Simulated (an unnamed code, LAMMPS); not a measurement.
## Glassy ZnIn2Ga2O7 (108 atoms) in motion

How do the atoms of glassy ZnIn2Ga2O7 (108 atoms) move, and what local order do they keep?

Main program and level: unnamed code; Kohn-Sham DFT, PBE, PAW (set soft_2), plane waves.

This is a report of a sequence of runs, with most program output left out.

## 1. Starting point

The cell holds 108 atoms: 18 Ga, 18 In, 63 O and 9 Zn. Its edges and angles: a = 10.883 Å, b = 10.883 Å, c = 10.883 Å, α = 90.0°, β = 90.0°, γ = 90.0°. 108 atoms (18 Fe, 18 Sc, 63 O, 9 Zn) placed at random at 4.03 g/cm³, melted at 4500 K for 20 ps at fixed volume with the Morse and Coulomb pair potential with partial charges (Pedone, Malavasi, Menziani, Cormack and Segre, J. Phys. Chem. B 110, 11780 (2006)). Quenched from 4500 K to 300 K at 10 K/ps and fixed volume, held 20 ps at zero pressure. Then Fe was replaced by Ga, Sc was replaced by In (the potential has no terms for the new elements, so the cell is a start for a DFT relaxation).

Limits known from the start: The quench rate of 10 K/ps is many orders above laboratory rates, so the cell is likely richer in defects and strain than a real sample. The starting topology of bonds comes from the classical model, and needn't be the one that DFT or experiment would give. Sampling is at Γ alone, for a cell whose shortest periodic width is 11 Å.

## 2. How the cell was made

A classical potential makes the cell.

This step: classical MD, Morse and Coulomb pair potential with partial charges (Pedone, Malavasi, Menziani, Cormack and Segre, J. Phys. Chem. B 110, 11780 (2006)) (LAMMPS 22 Jul 2025 - Update 4).

Input file in.lmp:

```
# melt-quench of Fe18Sc18O63Zn9
units metal
atom_style charge
boundary p p p
region box block 0 11.1973 0 11.1973 0 11.1973
create_box 4 box
mass 1 55.8450   # Fe
mass 2 44.9559   # Sc
mass 3 15.9990   # O
mass 4 65.3800   # Zn
create_atoms 1 random 18 96985 NULL overlap 1.5 maxtry 2000
create_atoms 2 random 18 96992 NULL overlap 1.5 maxtry 2000
create_atoms 3 random 63 96999 NULL overlap 1.5 maxtry 2000
create_atoms 4 random 9 97006 NULL overlap 1.5 maxtry 2000
pair_style hybrid/overlay pedone 5.5 coul/long 8.0
pair_coeff * * coul/long
pair_coeff 1 3 pedone 0.418981 1.620376 2.382183 2   # Fe-O
pair_coeff 2 3 pedone 0.000333 3.144445 3.200000 2.6   # Sc-O
pair_coeff 3 3 pedone 0.042395 1.379316 3.618701 22   # O-O
pair_coeff 3 4 pedone 0.001221 3.150679 2.851850 1   # Zn-O
set type 1 charge 1.8
set type 2 charge 1.8
set type 3 charge -1.2
set type 4 charge 1.2
kspace_style pppm 1.0e-4
neigh_modify delay 0 every 1 check yes
thermo_style custom step time temp pe press density
thermo_modify norm yes
timestep 0.002
thermo 100
min_style cg
minimize 1e-4 1e-4 200 2000
reset_timestep 0
velocity all create 4500 96986 mom yes dist gaussian
# [... 11 lines left out ...]
fix md all nvt temp 4500 300 0.2
run 210000 post no
unfix md
thermo 3333
fix md all npt temp 300 300 0.2 iso 0 0 2
run 10000 post no
unfix md
write_dump all custom glass.dump id type xs ys zs modify sort id
```

Launch:

```console
> lmp -in in.lmp -log none -nocite
```

## 3. Single point at the start

The forces at the start show how far the geometry lies from a minimum of this functional.

Input file input.yaml:

```yaml
crystal:
  lattice:
    - [10.88286, 0.0, 0.0]
    - [0.0, 10.88286, 0.0]
    - [0.0, 0.0, 10.88286]
  atoms:
    - { symbol: Ga, position: [0.13108, 0.13135, 0.86164] }
    - { symbol: Ga, position: [0.05982, 0.77508, 0.40518] }
    - { symbol: Ga, position: [0.09755, 0.9766, 0.60206] }
    - { symbol: Ga, position: [0.42246, 0.18357, 0.32038] }
    - { symbol: Ga, position: [0.46772, 0.46117, 0.56345] }
    - { symbol: Ga, position: [0.26273, 0.74977, 0.59675] }
    - { symbol: Ga, position: [0.2072, 0.50792, 0.43034] }
    - { symbol: Ga, position: [0.32019, 0.24024, 0.57501] }
    - { symbol: Ga, position: [0.45682, 0.45722, 0.28002] }
    - { symbol: Ga, position: [0.73199, 0.60577, 0.75876] }
    - { symbol: Ga, position: [0.4052, 0.706, 0.38957] }
    - { symbol: Ga, position: [0.59827, 0.69729, 0.55718] }
    - { symbol: Ga, position: [0.91449, 0.08257, 0.44849] }
    - { symbol: Ga, position: [0.96931, 0.8381, 0.80268] }
    - { symbol: Ga, position: [0.44968, 0.9576, 0.58068] }
    - { symbol: Ga, position: [0.6032, 0.96878, 0.34678] }
    - { symbol: Ga, position: [0.6224, 0.16825, 0.55571] }
    - { symbol: Ga, position: [0.78142, 0.8781, 0.52988] }
    - { symbol: In, position: [0.44805, 0.69078, 0.83629] }
    - { symbol: In, position: [0.6867, 0.59045, 0.31985] }
    - { symbol: In, position: [0.05796, 0.88739, 0.09629] }
    - { symbol: In, position: [0.4603, 0.90817, 0.1097] }
    - { symbol: In, position: [0.65752, 0.8792, 0.81141] }
    - { symbol: In, position: [0.18605, 0.37657, 0.13394] }
    - { symbol: In, position: [0.7353, 0.00931, 0.0493] }
    - { symbol: In, position: [0.24886, 0.96087, 0.36539] }
    - { symbol: In, position: [0.94132, 0.41482, 0.86518] }
    - { symbol: In, position: [0.79477, 0.3864, 0.52273] }
    - { symbol: In, position: [0.97283, 0.19653, 0.12497] }
    - { symbol: In, position: [0.84752, 0.10997, 0.72988] }
    - { symbol: In, position: [0.28267, 0.36366, 0.83028] }
    - { symbol: In, position: [0.81953, 0.81479, 0.26073] }
    - { symbol: In, position: [0.18976, 0.62012, 0.91417] }
    - { symbol: In, position: [0.95621, 0.61759, 0.59481] }
    - { symbol: In, position: [0.60025, 0.33187, 0.78814] }
    - { symbol: In, position: [0.10688, 0.25557, 0.38219] }
    - { symbol: O, position: [0.53635, 0.56705, 0.43363] }
    - { symbol: O, position: [0.39357, 0.36702, 0.68314] }
    - { symbol: O, position: [0.23624, 0.2725, 0.98675] }
    - { symbol: O, position: [0.45012, 0.76002, 0.23211] }
    - { symbol: O, position: [0.75677, 0.57252, 0.57531] }
    - { symbol: O, position: [0.04913, 0.15892, 0.54782] }
    - { symbol: O, position: [0.27, 0.72593, 0.7719] }
    - { symbol: O, position: [0.90432, 0.66959, 0.7747] }
    - { symbol: O, position: [0.11394, 0.46815, 0.82156] }
    - { symbol: O, position: [0.61778, 0.35211, 0.59586] }
    - { symbol: O, position: [0.07533, 0.7858, 0.62011] }
    - { symbol: O, position: [0.87472, 0.90963, 0.10308] }
    - { symbol: O, position: [0.54703, 0.59266, 0.69648] }
    - { symbol: O, position: [0.66488, 0.77357, 0.39522] }
    - { symbol: O, position: [0.36703, 0.33375, 0.19421] }
    - { symbol: O, position: [0.67271, 0.15092, 0.75053] }
    - { symbol: O, position: [0.17673, 0.57154, 0.09068] }
    - { symbol: O, position: [0.83042, 0.95082, 0.84562] }
    - { symbol: O, position: [0.77796, 0.1795, 0.11006] }
    - { symbol: O, position: [0.29904, 0.03046, 0.93325] }
    - { symbol: O, position: [0.75632, 0.44152, 0.8451] }
    - { symbol: O, position: [0.21513, 0.21252, 0.73236] }
    - { symbol: O, position: [0.08391, 0.97846, 0.77538] }
    - { symbol: O, position: [0.43578, 0.09224, 0.16832] }
    - { symbol: O, position: [0.47757, 0.89302, 0.75774] }
    - { symbol: O, position: [0.80197, 0.9741, 0.36658] }
    - { symbol: O, position: [0.96682, 0.2265, 0.81599] }
    - { symbol: O, position: [0.43296, 0.33906, 0.42431] }
    - { symbol: O, position: [0.45411, 0.13319, 0.59534] }
    - { symbol: O, position: [0.14696, 0.19778, 0.20507] }
    - { symbol: O, position: [0.06525, 0.95305, 0.41626] }
    - { symbol: O, position: [0.33127, 0.56224, 0.30469] }
    - { symbol: O, position: [0.24135, 0.77511, 0.41271] }
    - { symbol: O, position: [0.26644, 0.95229, 0.58797] }
    - { symbol: O, position: [0.36017, 0.51951, 0.90774] }
    - { symbol: O, position: [0.64416, 0.92267, 0.18934] }
    - { symbol: O, position: [0.07354, 0.60572, 0.45033] }
    - { symbol: O, position: [0.63175, 0.98133, 0.54562] }
    - { symbol: O, position: [0.71657, 0.78532, 0.66744] }
    - { symbol: O, position: [0.32124, 0.58349, 0.54722] }
    - { symbol: O, position: [0.57362, 0.51742, 0.17385] }
    - { symbol: O, position: [0.20193, 0.35633, 0.52036] }
    [... 24 atom lines left out ...]
    - { symbol: Zn, position: [0.41841, 0.24349, 0.05558] }
    - { symbol: Zn, position: [0.74389, 0.24121, 0.26834] }
    - { symbol: Zn, position: [0.2405, 0.87339, 0.88646] }
    - { symbol: Zn, position: [0.23884, 0.08839, 0.09583] }
    - { symbol: Zn, position: [0.02445, 0.57719, 0.20238] }
    - { symbol: Zn, position: [0.66133, 0.62292, 0.05414] }
kpoints:
  mp_grid: { grid: [1, 1, 1] }
hamiltonian:
  xc: pbe
scf:
  occupations: { method: fermi_dirac, width: 0.025 }
output:
  forces: true
```

Launch:

```console
> dft run input.yaml --threads 4 --pin off --max-ram 8192MiB --backend cpu --events-out ev --progress --plain --runs-dir out
```

Elapsed: 25 s, on 4 threads of Arm Neoverse V2, shared host; peak memory 2.2 GiB; 96 s of CPU time.

Read from the output:

```yaml
free_energy: -234470.3280 eV
free_energy_per_atom: -2171.0216 eV/atom
scf_cycles: 11
r_m_s_force_component: 0.7365 eV/Å
longest_force: 2.849 eV/Å
fermi_energy: 8.845 eV
```

The r.m.s. force component of 0.74 eV/Å sets the starting point.

Neighbours are counted within 2.50 Å (O-Ga), 2.77 Å (O-In), 2.50 Å (O-Zn).

Length of the force by element and coordination:

```tsv
element	coordination	atoms	mean length of the force (eV/Å)	spread	least	most
Ga	all	18	0.874	0.496	0.159	1.93
Ga	5	3	1.15	0.588	0.399	1.84
Ga	6	15	0.820	0.456	0.159	1.93
In	all	18	1.32	0.386	0.760	1.95
In	5	9	1.33	0.411	0.855	1.95
In	6	8	1.28	0.367	0.760	1.74
In	7	1	1.58	0	1.58	1.58
O	all	63	1.25	0.539	0.322	2.85
O	3	14	1.24	0.625	0.322	2.33
O	4	44	1.24	0.531	0.417	2.85
O	5	5	1.29	0.281	0.830	1.58
Zn	all	9	0.831	0.309	0.501	1.32
Zn	3	2	0.761	0.189	0.572	0.950
Zn	4	4	0.912	0.380	0.501	1.32
Zn	5	2	0.901	0.169	0.732	1.07
Zn	6	1	0.501	0	0.501	0.501
```

## 4. Dynamics started at 900 K

Without a thermostat the total energy must stay constant, which tests forces and time step. The time step is 1.0 fs.

input.yaml: that of step 3 with these lines changed.

```diff
@@ -15 +15,8 @@
   forces: true
+md:
+  timestep: 1.0
+  n_steps: 82
+  ensemble: nve
+  temperature: 900
+  initial_velocities: maxwell_boltzmann
+  seed: 3189
```

Wall time 20 min (4 threads); peak memory 2.4 GiB; 78 min of CPU time.

The program notes that it switched symmetry off.

Rows from the run:

```tsv
time (fs)	T (K)	potential (meV/atom)	conserved (meV/atom)
0.0	900	0.0	0.00
5.0	895	0.7	0.01
11.0	815	10.9	0.01
16.0	717	23.5	0.03
22.0	623	35.5	0.04
27.0	611	37.1	0.04
33.0	650	32.1	0.02
38.0	678	28.4	0.02
44.0	680	28.2	0.02
49.0	665	30.1	0.03
55.0	664	30.2	0.04
60.0	688	27.2	0.02
66.0	688	27.2	0.01
71.0	655	31.5	0.03
77.0	637	33.7	0.03
82.0	635	33.9	0.02
```

Mean square displacement from the first frame to the last: Ga 0.049 Å², In 0.056 Å², O 0.087 Å², Zn 0.13 Å².

The mean square displacement by time lag:

```tsv
time lag (fs)	Ga (Å²)	In (Å²)	O (Å²)	Zn (Å²)
1.0	2.5e-5	1.5e-5	1.1e-4	3.2e-5
2.0	1.0e-4	6.0e-5	4.2e-4	1.3e-4
4.0	4.0e-4	2.4e-4	0.00166	5.1e-4
6.0	8.8e-4	5.4e-4	0.00368	0.00114
7.0	0.00120	7.3e-4	0.00497	0.00155
9.0	0.00195	0.00121	0.00802	0.00256
11.0	0.00287	0.00180	0.0116	0.00380
12.0	0.00339	0.00214	0.0136	0.00451
14.0	0.00453	0.00290	0.0179	0.00610
16.0	0.00580	0.00376	0.0225	0.00791
17.0	0.00648	0.00423	0.0248	0.00890
19.0	0.00792	0.00524	0.0296	0.0110
21.0	0.00946	0.00635	0.0344	0.0134
22.0	0.0103	0.00693	0.0367	0.0146
24.0	0.0119	0.00817	0.0413	0.0172
26.0	0.0136	0.00948	0.0456	0.0200
27.0	0.0144	0.0102	0.0477	0.0215
29.0	0.0162	0.0116	0.0516	0.0246
31.0	0.0179	0.0131	0.0551	0.0278
32.0	0.0188	0.0138	0.0567	0.0295
34.0	0.0205	0.0154	0.0597	0.0330
36.0	0.0222	0.0170	0.0622	0.0366
37.0	0.0230	0.0178	0.0634	0.0384
39.0	0.0246	0.0195	0.0654	0.0422
41.0	0.0262	0.0212	0.0671	0.0461
```

Over the second half of 82 fs the temperature averages 666 K, falling from about 675 to 638 K (means over the first and last quarter of that half). The conserved energy stays within 0.045 meV/atom, peak to peak. From first frame to last Zn has the largest mean square displacement, 0.13 Å² at the end; the farthest move is 0.88 Å. The mean temperature of 666 K lies well off the 900 K of the input: without a thermostat, part of the starting kinetic energy flows into potential energy (about half from a start near a minimum). The run spans 0.08 ps, too short for its means to be equilibrium values.

## 5. Distances and neighbours late in the run

The g(r) is a mean over the second half; what follows it is taken at the last frame.

Bonds before and after, by the cutoffs listed below:

```tsv
pair	bonds before	bonds after	mean before (Å)	mean after (Å)	spread before (Å)	spread after (Å)
O-Ga	105	100	2.040	1.997	0.139	0.139
O-In	99	99	2.141	2.211	0.136	0.147
```

Density 6.34 g/cm³, 11.93 Å³ an atom.

Mean of 15 frames. g(r), total and by pair (bins of 0.2 Å):

```tsv
r (Å)	total	O-O	O-Ga	O-In	O-Zn	Ga-Ga	Ga-In
1.70	0.05	0.00	0.24	0.00	0.08	0.00	0.00
1.90	1.73	0.00	6.47	0.47	3.90	0.00	0.00
2.10	2.06	0.00	3.87	5.28	2.96	0.00	0.00
2.30	0.83	0.02	0.71	3.12	0.88	0.00	0.00
2.50	0.45	0.64	0.37	0.43	0.80	0.00	0.00
2.70	0.98	2.41	0.13	0.13	0.44	1.52	0.11
2.90	1.40	2.78	0.09	0.30	0.35	5.31	0.92
3.10	1.13	1.81	0.34	0.38	0.35	2.42	2.17
3.30	1.10	1.15	0.73	0.54	0.97	1.95	1.81
3.50	0.93	0.84	0.86	0.56	0.61	1.50	1.93
3.70	1.01	0.65	1.02	0.86	1.20	1.98	1.77
3.90	0.98	0.73	1.21	1.14	0.95	1.51	1.09
4.10	0.91	0.79	1.14	0.92	0.96	1.10	0.61
4.30	0.92	0.69	1.65	1.12	1.03	0.34	0.07
4.50	0.99	0.64	1.73	1.24	1.27	0.30	0.30
4.70	1.14	0.86	1.49	1.69	1.34	0.25	0.56
4.90	1.00	1.04	0.98	1.25	1.32	0.41	0.75
5.10	1.02	1.15	0.77	1.15	0.91	1.04	1.27
5.30	0.99	1.31	0.65	0.87	0.74	1.01	0.81
```

Bonds by pair of elements; cutoffs follow the first minimum of g(r), held within bounds set by covalent radii, and pairs that aren't listed don't count as bonded:

```tsv
pair A-B	cutoff (Å)	bonds	mean length (Å)	spread (Å)	shortest (Å)	B about A	A about B
O-Ga	2.5	100	2.00	0.139	1.79	1.59	5.56
O-In	2.68	99	2.21	0.147	1.94	1.57	5.5
O-Zn	2.5	38	2.05	0.184	1.81	0.603	4.22
```

The cutoff for O-Zn falls short of the minimum of g(r), so counts run low and odd coordinations can be artefacts.

How many atoms have how many bonded neighbours:

```tsv
element	mean	3	4	5	6	7
Ga	5.56	0	1	6	11	0
In	5.5	0	0	10	7	1
O	3.76	16	46	1	0	0
Zn	4.22	3	1	5	0	0
```

Bond angles, per cent of each kind in bins of 5°:

```tsv
angle (°)	O-Ga-O	O-In-O	Ga-O-In	Ga-O-Ga	O-Zn-O
60–65	0.0	0.9	0.0	0.0	0.0
65–70	0.0	1.8	0.0	0.0	1.5
70–75	2.6	7.5	0.0	1.3	1.5
75–80	6.5	13.7	1.0	1.3	10.8
80–85	14.7	10.6	4.0	13.2	9.2
85–90	18.6	10.2	9.0	9.2	7.7
90–95	13.0	7.1	13.0	13.2	9.2
95–100	8.7	3.1	11.0	14.5	7.7
100–105	6.9	5.8	13.0	5.3	9.2
105–110	4.3	4.4	6.0	5.3	4.6
110–115	1.3	4.9	6.0	2.6	3.1
115–120	1.3	4.0	6.0	5.3	6.2
120–125	2.6	1.3	8.0	5.3	4.6
125–130	0.0	4.0	3.0	6.6	1.5
130–135	0.9	3.5	8.0	4.0	3.1
135–140	0.0	2.2	5.0	1.3	9.2
140–145	0.0	2.2	4.0	4.0	0.0
145–150	1.7	4.0	1.0	1.3	1.5
150–155	1.7	2.6	1.0	1.3	1.5
155–160	1.7	0.9	1.0	1.3	3.1
160–165	3.5	2.2	0.0	0.0	4.6
165–170	3.0	2.2	0.0	0.0	0.0
170–175	4.3	0.4	0.0	4.0	0.0
175–180	2.6	0.4	0.0	0.0	0.0
```

Bond angles (no mean is given where the spread exceeds 20°):

```tsv
angle	count	mean (°)	spread (°)
O-Ga-O	231	-	-
O-In-O	226	-	-
Ga-O-In	100	110	18.9
Ga-O-Ga	76	-	-
O-Zn-O	65	-	-
```

Oxygen atoms by the number of network formers (Si, P, Ge, B, Al, As, Ga) bound to them:

```tsv
network formers bound to O	O atoms	per cent
0	14	22.2
1	19	30.2
2	13	20.6
3	13	20.6
4	4	6.3
```

Network units: each former by its oxygen neighbours and how many of them bridge to another former:

```tsv
former	O neighbours	bridging O	atoms
Ga	4	2	1
Ga	5	4	4
Ga	5	5	2
Ga	6	2	1
Ga	6	4	2
Ga	6	5	5
Ga	6	6	3
```

Bond length by coordination (bonds to H left out):

```tsv
element	coordination	atoms	mean bond length (Å)
Ga	4	1	1.90
Ga	5	6	1.96
Ga	6	11	2.02
In	5	10	2.19
In	6	7	2.23
In	7	1	2.28
O	3	16	2.06
O	4	46	2.11
O	5	1	2.08
Zn	3	3	1.93
Zn	4	1	2.00
Zn	5	5	2.10
```

For some of the pairs, g(r) has its first main peak near 2.8 Å (O-O), 1.9 Å (O-Ga), 2.2 Å (O-In), 2.0 Å (O-Zn) and 2.9 Å (Ga-Ga). Counting bonds to Ga alone, not to In and Zn, 21 % of the oxygens join two of these atoms and 30 % one; 21 % join three; 6 % join four; 22 % join none. The commonest Ga unit has 6 oxygens, 5 of them shared with other formers (5 of 18 atoms).

(Continued in part 2 of 2.)

[Logs are printed without paths, hosts, clocks, repeated set-up lines and the standing remarks that a program may print on its own settings, such as how far it seeks lower states.]

[Hosts, paths, dates, database ids (printed as entryN), source tags and the programs' standing remarks are cut or masked in the printed files.]
